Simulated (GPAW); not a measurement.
**Energy-loss spectra of CoSi2 at finite momentum**

What would EELS show for CoSi2 at finite q? The cell comes from an older database entry, whose edges can differ from later determinations, mostly by under a per cent.

Main program and level: GPAW 26.7.0; DFT, PBE, plane-wave PAW (GPAW data sets), scalar-relativistic, RPA, finite momentum transfer.

Report form: the programs' logs are mostly left out.

The database entry behind the starting cell differs from later determinations by our own check (0.1 to 0.3 % short, probably kX units), so it need not match the best structure at ambient conditions.

### Step 1. Set-up

It takes space group Fm-3m (No. 225, cubic). Conventional cell: a = 5.356 Å, b = 5.356 Å, c = 5.356 Å, α = 90.00°, β = 90.00°, γ = 90.00°. Co has 8 Si at 2.32 Å nearest. Nearest to Si lie 4 Co at 2.32 Å. Farther neighbours are not listed.

### Step 2. Ground state

First the ground state: is it a metal or has it a gap?

This step: DFT, PBE, plane-wave PAW (GPAW data sets), scalar-relativistic, ground state (GPAW 26.7.0).

The input, gs.py:

```python
from ase import Atoms
from ase.dft.bandgap import bandgap
from gpaw import GPAW, PW, FermiDirac

atoms = Atoms(['Co', 'Si', 'Si'],
              cell=[[0.000000000000, 2.678000000000, 2.678000000000],
                    [2.678000000000, 0.000000000000, 2.678000000000],
                    [2.678000000000, 2.678000000000, 0.000000000000]],
              scaled_positions=[[0.000000000000, 0.000000000000, 0.000000000000],
                                [0.750000000000, 0.750000000000, 0.750000000000],
                                [0.250000000000, 0.250000000000, 0.250000000000]],
              pbc=[True, True, True])
atoms.calc = GPAW(mode=PW(500), xc='PBE', kpts={'size': (9, 9, 9), 'gamma': True},
                  occupations=FermiDirac(0.05), maxiter=150, txt='gs.txt')
print('energy (eV)', atoms.get_potential_energy())
print('Fermi level (eV)', atoms.calc.get_fermi_level())
print('valence electrons', atoms.calc.get_number_of_electrons())
print('gap (eV)', bandgap(atoms.calc, output=None)[0])
print('direct gap (eV)', bandgap(atoms.calc, direct=True, output=None)[0])
atoms.calc.write('gs.gpw')
```

Started as:

```bash
$ OMP_NUM_THREADS=1 python gs.py
```

It took 8.5 s on 1 thread of Arm Neoverse V2, shared host; peak memory 0.14 GiB.

This run has no spin polarisation, although Co can carry a moment.

Read-outs, printed or worked out from the files:

| Property | Result |
| --- | --- |
| energy | -20.35 eV |
| Fermi energy | 9.632 eV |
| electrons | 17 |

There are states at the Fermi level within the smearing, so the occupations stay smeared.

### Step 3. Bands for the response

At the fixed density, many empty bands are solved on the mesh of the response, since the spectrum sums over them.

This step: DFT, PBE, plane-wave PAW (GPAW data sets), scalar-relativistic, bands at fixed density (GPAW 26.7.0).

The input, nscf.py:

```python
from ase.dft.bandgap import bandgap
from gpaw import GPAW, FermiDirac

calc = GPAW('gs.gpw').fixed_density(kpts={'size': (12, 12, 12), 'gamma': True}, nbands=49, convergence={'bands': 43},
                                    occupations=FermiDirac(0.05), txt='nscf.txt')
print('gap (eV)', bandgap(calc, output=None)[0])
print('direct gap (eV)', bandgap(calc, direct=True, output=None)[0])
print('top band over the Fermi level (eV)', min(calc.get_eigenvalues(kpt=k)[42] for k in range(len(calc.get_ibz_k_points()))) - calc.get_fermi_level())
calc.write('full.gpw', mode='all')
```

Started as:

```bash
$ OMP_NUM_THREADS=1 python nscf.py
```

Wall time 67 s (1 thread); peak memory 0.22 GiB.

### Step 4. Loss at finite momentum

At finite momentum transfer the loss function −Im 1/ε shows plasmons and single-particle transitions.

This step: DFT, PBE, plane-wave PAW (GPAW data sets), scalar-relativistic, RPA, finite momentum transfer (GPAW 26.7.0).

The input, eels.py:

```python
import numpy as np
from gpaw.response.df import DielectricFunction

df = DielectricFunction('full.gpw', frequencies={'type': 'nonlinear', 'domega0': 0.03, 'omega2': 8},
                        ecut=60,
                        eta=0.2,
                        nbands=43,
                        txt='df.txt')
for i, q_c in enumerate([[0.0833333333, 0.0000000000, 0.0000000000], [0.1666666667, 0.0000000000, 0.0000000000], [0.2500000000, 0.0000000000, 0.0000000000], [0.3333333333, 0.0000000000, 0.0000000000]]):
    df.get_eels_spectrum(xc='RPA', q_c=np.array(q_c), filename=f'eels_{i}.csv')
```

Started as:

```bash
$ OMP_NUM_THREADS=1 python eels.py
```

Run time: 51 s. Hardware: 1 thread; peak memory 0.27 GiB.

Read-outs, printed or worked out from the files:

- centre of weight of the strongest loss peak in the window: 20.90 eV

The momentum lies along (-0.58, 0.58, 0.58); sum at mesh points, not converged in k. Loss function −Im 1/ε(q,E) against energy loss; read off at these points:

```
energy loss (eV)  q = 0.17 Å⁻¹  q = 0.34 Å⁻¹  q = 0.51 Å⁻¹  q = 0.68 Å⁻¹
             0.0             0             0             0             0
             1.0        0.0252        0.0265        0.0223        0.0198
             2.0        0.0890        0.0558        0.0599        0.0500
             3.0        0.0735        0.0631        0.0539        0.0616
             4.0        0.0652        0.0626        0.0582        0.0555
             5.0        0.0692        0.0733        0.0711        0.0698
             6.0        0.0584        0.0654        0.0734        0.0738
             7.0        0.0841        0.0789        0.0840        0.0904
             8.0         0.100        0.0935        0.0965        0.1000
             9.0         0.123         0.121         0.115         0.125
            10.0         0.155         0.156         0.156         0.145
            11.0         0.194         0.191         0.175         0.171
            12.0         0.234         0.218         0.215         0.213
            13.0         0.284         0.282         0.276         0.261
            14.0         0.397         0.374         0.360         0.344
            15.0         0.532         0.506         0.459         0.412
            16.0         0.774         0.727         0.654         0.586
            17.0          1.03         0.964         0.902         0.807
            18.0          1.67          1.60          1.38          1.18
            19.0          2.55          2.26          1.89          1.56
            20.0          3.06          2.90          2.71          2.29
            20.6          3.31          3.21          2.91          2.51
            20.7          3.34          3.20          2.93          2.55
            20.8          3.37          3.18          2.93          2.58
            21.0          3.32          3.13          2.90          2.60
            21.8          2.80          2.80          2.78          2.69
            22.0          2.75          2.81          2.78          2.64
            23.0          2.39          2.45          2.40          2.31
            24.0          1.73          1.76          1.90          2.04
            25.0          1.21          1.24          1.37          1.55
            26.0         0.849         0.878         0.962          1.06
            27.0         0.587         0.613         0.698         0.800
            28.0         0.430         0.471         0.512         0.587
            29.0         0.335         0.364         0.401         0.459
            30.0         0.255         0.289         0.326         0.379
            31.0         0.211         0.234         0.259         0.309
            32.0         0.203         0.209         0.231         0.265
            33.0         0.196         0.203         0.219         0.257
            34.0         0.208         0.207         0.226         0.252
            35.0         0.214         0.219         0.234         0.259
            36.0         0.213         0.208         0.221         0.241
```

The loss function −Im 1/ε(q,E) (q = 0.17 Å⁻¹) has its highest peak at 20.8 eV.

### Step 5. Loss with ALDA

ALDA on top of RPA lets exchange and correlation respond too.

This step: DFT, PBE, plane-wave PAW (GPAW data sets), scalar-relativistic, linear-response TDDFT with the ALDA kernel, finite momentum transfer (GPAW 26.7.0).

eels.py: that of step 4 with these lines changed.

```diff
@@ -9,2 +9,2 @@
 for i, q_c in enumerate([[0.0833333333, 0.0000000000, 0.0000000000], [0.1666666667, 0.0000000000, 0.0000000000], [0.2500000000, 0.0000000000, 0.0000000000], [0.3333333333, 0.0000000000, 0.0000000000]]):
-    df.get_eels_spectrum(xc='RPA', q_c=np.array(q_c), filename=f'eels_{i}.csv')
+    df.get_eels_spectrum(xc='ALDA', q_c=np.array(q_c), filename=f'eels_{i}.csv')
```

Started as:

```bash
$ OMP_NUM_THREADS=1 python eels.py
```

Run time: 57 s. Hardware: 1 thread; peak memory 0.51 GiB.

Read-outs, printed or worked out from the files:

- centre of weight of the strongest loss peak in the window: 20.83 eV

The momentum lies along (-0.58, 0.58, 0.58); sum at mesh points, not converged in k. Table of loss function −Im 1/ε(q,E) by energy loss; read off at these points:

```
energy loss (eV)  q = 0.17 Å⁻¹  q = 0.34 Å⁻¹  q = 0.51 Å⁻¹  q = 0.68 Å⁻¹
             0.0             0             0             0             0
             2.0        0.0885        0.0556        0.0599        0.0510
             4.0        0.0642        0.0624        0.0592        0.0574
             6.0        0.0573        0.0651        0.0744        0.0766
             8.0        0.0991        0.0939        0.0995         0.106
            10.0         0.152         0.156         0.161         0.155
            12.0         0.232         0.220         0.222         0.227
            14.0         0.395         0.379         0.373         0.368
            16.0         0.777         0.742         0.688         0.636
            18.0          1.69          1.65          1.46          1.30
            20.0          3.17          3.01          2.83          2.47
            20.4          3.40          3.27          2.97          2.59
            20.7          3.40          3.25          3.01          2.67
            20.8          3.41          3.23          2.99          2.69
            21.8          2.74          2.77          2.77          2.70
            22.0          2.70          2.76          2.76          2.63
            24.0          1.68          1.71          1.81          1.93
            26.0         0.799         0.835         0.899         0.983
            28.0         0.394         0.429         0.463         0.516
            30.0         0.226         0.256         0.284         0.325
            32.0         0.196         0.200         0.216         0.236
            34.0         0.263         0.254         0.267         0.283
            36.0         0.321         0.307         0.322         0.341
```

The centre of weight of the strongest loss peak goes from 20.9 to 20.8 eV, at about the same cost with the bands' step included (this step alone took 57 s, against 51 s).

The loss function −Im 1/ε(q,E) (q = 0.17 Å⁻¹) has its highest peak at 20.8 eV.

### Step 6. Results

| Quantity | Value |
| --- | --- |
| centre of weight of the strongest loss peak in the window (loss at finite momentum, q = 0.17 per Å) | 20.9 eV |
| centre of weight of the strongest loss peak in the window (loss with ALDA, q = 0.17 per Å) | 20.8 eV |

In words: The centre of weight of the loss peak changes by under 1 % in “loss with ALDA”. At q = 0.17 Å⁻¹ the loss function has distinct maxima near 20.8 eV. Loss at finite momentum: the centre of weight of the main loss peak, taken over the points above half height, moves from 20.9 eV at q = 0.17 Å⁻¹ to 21.8 eV at 0.68 Å⁻¹. Loss with ALDA: the centre of weight of the main loss peak, taken over the points above half height, moves from 20.8 eV at q = 0.17 Å⁻¹ to 21.6 eV at 0.68 Å⁻¹. Heights and fine structure depend on the k-mesh and the broadening typed. The window ends at 36 eV, and stronger loss can lie above it. 

[Machine, clock and banner lines and Python warnings are left out of the logs.]

[Logs are printed without paths, hosts, clocks, repeated set-up lines and the standing remarks that a program may print on its own settings, such as how far it seeks lower states.]

[Hosts, paths, dates, database ids (printed as entryN), source tags and the programs' standing remarks are cut or masked in the printed files.]
